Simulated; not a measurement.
# Collinear magnetic orders of hypothetical LaNi2Bi2, part 2 of 2

Does hypothetical LaNi2Bi2 prefer parallel or opposed moments?

Plane-wave spin-polarised DFT; first run at PBE; each input names its own settings.

So far: The structure; Coarse relaxation; Relaxation. The relaxed cell has a = 4.588, c = 10.984 Å (conventional setting).

## 4. Run 1 (ferro ++)

Level of this step: PBE; plane-wave spin-polarised DFT, collinear, default PAW files, self-consistent single point.

The first start has every moment pointing the same way.

input.yaml

```yaml
crystal:
  lattice:
    - [-2.29381987, 2.29381987, 5.49181032]
    - [2.29381987, -2.29381987, 5.49181032]
    - [2.29381987, 2.29381987, -5.49181032]
  atoms:
    - { symbol: La, position: [0.0, 0.0, 0.0] }
    - { symbol: Ni, position: [0.75, 0.25, 0.5], spin: 1.0 }
    - { symbol: Ni, position: [0.25, 0.75, 0.5], spin: 1.0 }
    - { symbol: Bi, position: [0.35931272, 0.35931272, 0.0] }
    - { symbol: Bi, position: [0.64068728, 0.64068728, 0.0] }
magnetization:
  spin_polarized: true
kpoints:
  mp_grid: { grid: [12, 12, 12] }
hamiltonian:
  xc: pbe
scf:
  occupations: { method: fermi_dirac, width: 0.05 }
  lower_state_search: "off"
checkpoint:
  write: ground.run
  compress: false
  write_wavefunctions: false
  write_every: 100000
output:
  write_density: true
  write_potential: true
  elf: true
  volumetric_format: npy
```

Command:

```
dft run input.yaml --threads 2 --pin off --max-ram 5120MiB --backend cpu --events-out ev --progress --plain --runs-dir out
```

Numbers of over 12 decimals in the logs are rounded to 6 here.

Output:

```text
[...]
Crystal: 5 atoms, lattice volume = 115.583 Å³
Basis set: ecut = 420 eV, 2283 PW (Γ)
Bands: 48, of which v1, the nominal top of the filled ones, is band 39 counted from 1 (38 counted from 0)
Symmetry: 16 space group operations
[...]
k-points: 163 of 1728
[...]
Starting moments: Σ|m| = 2 μB on 2 of 5 sites
[...]
SCF iter   1: F=—  HF=-42725.148893 eV  |F-HF|=—  |Δ(HF+E_count)|=         —  Δρ=8.12e-2 (↑1.79e-2 ↓8.12e-2)  dr2=7.40e0  dr2_m=2.15e0  M=0.276 μB ∫|m|=0.544 μB  β_m=0.30  ethr=3.10e-3  ⟨swp⟩=6.1  Hψ=53768  notcnv=0
[...]
SCF iter  17: F=-42724.275647 eV  HF=-42724.275647 eV  |F-HF|=2.18e-11  |Δ(HF+E_count)|=   4.41e-9  Δρ=2.32e-7 (↑2.32e-7 ↓1.53e-7)  dr2=9.15e-11  dr2_m=2.50e-11  M=-0.000 μB ∫|m|=0.000 μB  ethr=1.00e-12  ⟨swp⟩=2.0  Hψ=50539  notcnv=0
[...]
SCF 1 converged in 17 iterations: F = -42724.275647 eV  dr2 = 9.15e-11
[...]
SCF converged after 17 iterations
Magnetization: -0.0000 μB (38.5000 up, 38.5000 down)
Absolute magnetization: 0.0000 μB (∫|ρ↑−ρ↓|, with the PAW one-centre terms)
[...]
Per-site moments (μB) at R_I (Å): [(-3.4020486877266593e-6, 1.475897), (1.6002604423894662e-6, 1.067982), (1.6002604426886446e-6, 1.067982), (6.431184783737283e-7, 1.067982), (6.431184782384931e-7, 1.067982)]
Free energy (F): -42724.275647 eV
[...]
Internal energy: -42724.257059 eV  (E = F + TS)
E sigma→0 (E₀):  -42724.266353 eV
Entropy (-TS):   -0.018588 eV (-3.718 meV/atom)
Fermi energy:    13.559100 eV
[...]
--- Band table (eV; the first three rows and the last of 326) ---
  k-point 0 ↑: bands = [... 35 lower, 12.2422, 12.6488, 12.9278, 14.0493, 14.0493, 14.4167, 14.8958, 14.9312, ... 5 higher]
  k-point 1 ↑: bands = [... 35 lower, 12.2336, 12.6985, 12.8633, 13.6309, 14.2299, 14.5868, 14.8971, 14.9331, ... 5 higher]
  k-point 2 ↑: bands = [... 35 lower, 12.2275, 12.7446, 12.7912, 13.1979, 14.5385, 14.8111, 14.8882, 14.9315, ... 5 higher]
  k-point 162 ↓: bands = [... 35 lower, 12.6488, 13.4118, 13.5880, 13.7149, 14.6586, 14.6903, 14.7980, 14.7980, ... 5 higher]
```

Run time: 1.8 min. Hardware: 2 threads of Arm Neoverse V1, shared host; peak memory 1.3 GiB.

The site moment vanishes on all atoms.

The run ends non-magnetic by the rule used here (no moment over 0.15 μB; the largest is 0.000).

Valence density in the ac plane of the conventional cell at fractional y = 0.000, with atoms of La and Ni and Bi within 0.2 Å of it. It is the smooth field of the valence electrons, not physical close to the nuclei.

Ten steps, logarithmic in the rise over the least value, from '_' (0 e/Å³) to '@' (40 e/Å³), each cell a mean:
```
------..______________::----
--::..________________..::::
..________________________..
____________....____________
________..::++++==..________
________..++@@@@##--..______
--::......==%%@@**::......::
++++--......----::....::==++
**++==..____________..::++**
++==::..______________::==++
::::..__________________..::
..__________________________
....______________________..
----..________________..::--
**++--..____________..::==++
**++--....__....____..::++**
====::....::++++==......--==
..........++@@@@##--........
________..==%%@@**::________
__________..----::..________
____________________________
....____________________....
----::..______________..::--
------..____________..::----
```
Columns run along a (4.6 Å), rows up along c (11.0 Å), edges of the conventional cell, whose origin can differ from the input's. Atoms in or near the plane, at fractional coordinates: La at (0.00, 0.00), Ni at (0.50, 0.75), Ni at (0.50, 0.25), Bi at (0.00, 0.36), Bi at (0.00, 0.64).

ELF in the ac plane of the conventional cell at fractional y = 0.000, with atoms of La and Ni and Bi within 0.2 Å of it. It is the smooth field of the valence electrons, not physical close to the nuclei.

Ten even steps from '0' (0.09) to '9' (0.83), each cell a mean:
```
26971001004994
99730122101589
43101222210024
00012111122100
11121123211211
33321256411233
33331245312333
12442112113431
00344211234420
12444322344431
44443221234444
33332110112333
33332111123333
34444322234443
01444322344430
00343211124420
23432123212432
33321256411333
22211245311222
00121112112110
00012211221000
76310122210257
79950011102798
05981000004982
```
Columns run along a (4.6 Å), rows up along c (11.0 Å), edges of the conventional cell, whose origin can differ from the input's. Atoms in or near the plane, at fractional coordinates: La at (0.00, 0.00), Ni at (0.50, 0.75), Ni at (0.50, 0.25), Bi at (0.00, 0.36), Bi at (0.00, 0.64).

## 5. Order 2, typed as antiferro +−

Opposed moments come next; the k mesh has the same density, so that energies compare.

input.yaml, the sections that differ from step 4:

```yaml
crystal:
  lattice:
    - [-2.29381987, 2.29381987, 5.49181032]
    - [2.29381987, -2.29381987, 5.49181032]
    - [2.29381987, 2.29381987, -5.49181032]
  atoms:
    - { symbol: La, position: [0.0, 0.0, 0.0] }
    - { symbol: Ni, position: [0.75, 0.25, 0.5], spin: 1.0 }
    - { symbol: Ni, position: [0.25, 0.75, 0.5], spin: -1.0 }
    - { symbol: Bi, position: [0.35931272, 0.35931272, 0.0] }
    - { symbol: Bi, position: [0.64068728, 0.64068728, 0.0] }
# magnetization, kpoints, hamiltonian, scf, checkpoint: as in step 4
# output: removed
```

Output:

```text
[...]
Crystal: 5 atoms, lattice volume = 115.583 Å³
Basis set: ecut = 420 eV, 2283 PW (Γ)
Bands: 48, of which v1, the nominal top of the filled ones, is band 39 counted from 1 (38 counted from 0)
Symmetry: 8 space group operations
[...]
k-points: 163 of 1728 (time reversal used)
[...]
Starting moments: Σ|m| = 2 μB on 2 of 5 sites
Starting magnetic order: antiferromagnet; an inversion exchanges its spin sublattices: spin-degenerate at every k-point
[...]
SCF iter   1: F=—  HF=-42725.159164 eV  |F-HF|=—  |Δ(HF+E_count)|=         —  Δρ=5.76e-2 (↑5.76e-2 ↓5.76e-2)  dr2=7.32e0  dr2_m=2.02e0  M=-0.000 μB ∫|m|=0.544 μB  β_m=0.30  ethr=3.10e-3  ⟨swp⟩=6.1  Hψ=53954  notcnv=0
[...]
SCF iter  19: F=-42724.275647 eV  HF=-42724.275647 eV  |F-HF|=4.80e-10  |Δ(HF+E_count)|=  7.28e-11  Δρ=3.59e-7 (↑3.59e-7 ↓3.53e-7)  dr2=5.03e-10  dr2_m=1.45e-12  M=-0.000 μB ∫|m|=0.000 μB  ethr=8.10e-12  ⟨swp⟩=1.6  Hψ=35916  notcnv=0
[...]
SCF 1 converged in 19 iterations: F = -42724.275647 eV  dr2 = 5.03e-10
[...]
SCF converged after 19 iterations
Magnetization: -0.0000 μB (38.5000 up, 38.5000 down)
Absolute magnetization: 0.0000 μB (∫|ρ↑−ρ↓|, with the PAW one-centre terms)
[...]
Per-site moments (μB) at R_I (Å): [(5.397682199929612e-8, 1.475897), (-3.034126040686271e-7, 1.067982), (-1.0039027082181339e-7, 1.067982), (1.0292250122572408e-8, 1.067982), (1.029225039076037e-8, 1.067982)]
Free energy (F): -42724.275647 eV
[...]
Internal energy: -42724.257059 eV  (E = F + TS)
E sigma→0 (E₀):  -42724.266353 eV
Entropy (-TS):   -0.018588 eV (-3.718 meV/atom)
Fermi energy:    13.559099 eV
[...]
```

Run time: 3.2 min. Hardware: 2 threads; peak memory 1.3 GiB; 6.3 min of CPU time.

The site moment vanishes on all atoms.

The run ends non-magnetic by the rule used here (no moment over 0.15 μB; the largest is 0.000).

## 6. Summary of results

| Property | Result |
| --- | --- |
| lowest state found | non-magnetic |
| starts that kept a moment | 0 of 2 |

In words: None of the 2 starts keeps a moment, so these runs find no magnetism at this level; orders in larger cells may still exist. The runs' energies spread over under 0.001 meV an atom. Over both relaxations the volume changed by +24.2 %. The shortest Ni–Ni distance went from 2.83 to 3.24 Å.

Caveats: Only free energies at a smearing of 0.05 eV are compared; with states at the Fermi level the differences shift at zero width. Only the starts of this study were tried, which is no proof of the ground state: further patterns and wavevectors are not in the ranking. The program's own search for lower states was off in the run that this rests on. The compound is invented; its stability against other structures was not tested.

[Logs and program files are shortened in this print: banners, set-up blocks, solver, clock and traceback lines can be left out without a mark of their own.]

[Logs are printed without paths, hosts, clocks, repeated set-up lines and the standing remarks that a program may print on its own settings, such as how far it seeks lower states.]

[Hosts, paths, dates, database ids (printed as entryN), source tags and the programs' standing remarks are cut or masked in the printed files.]

[Where a cell is said to come from a database of computed structures, the database is the Materials Project.]
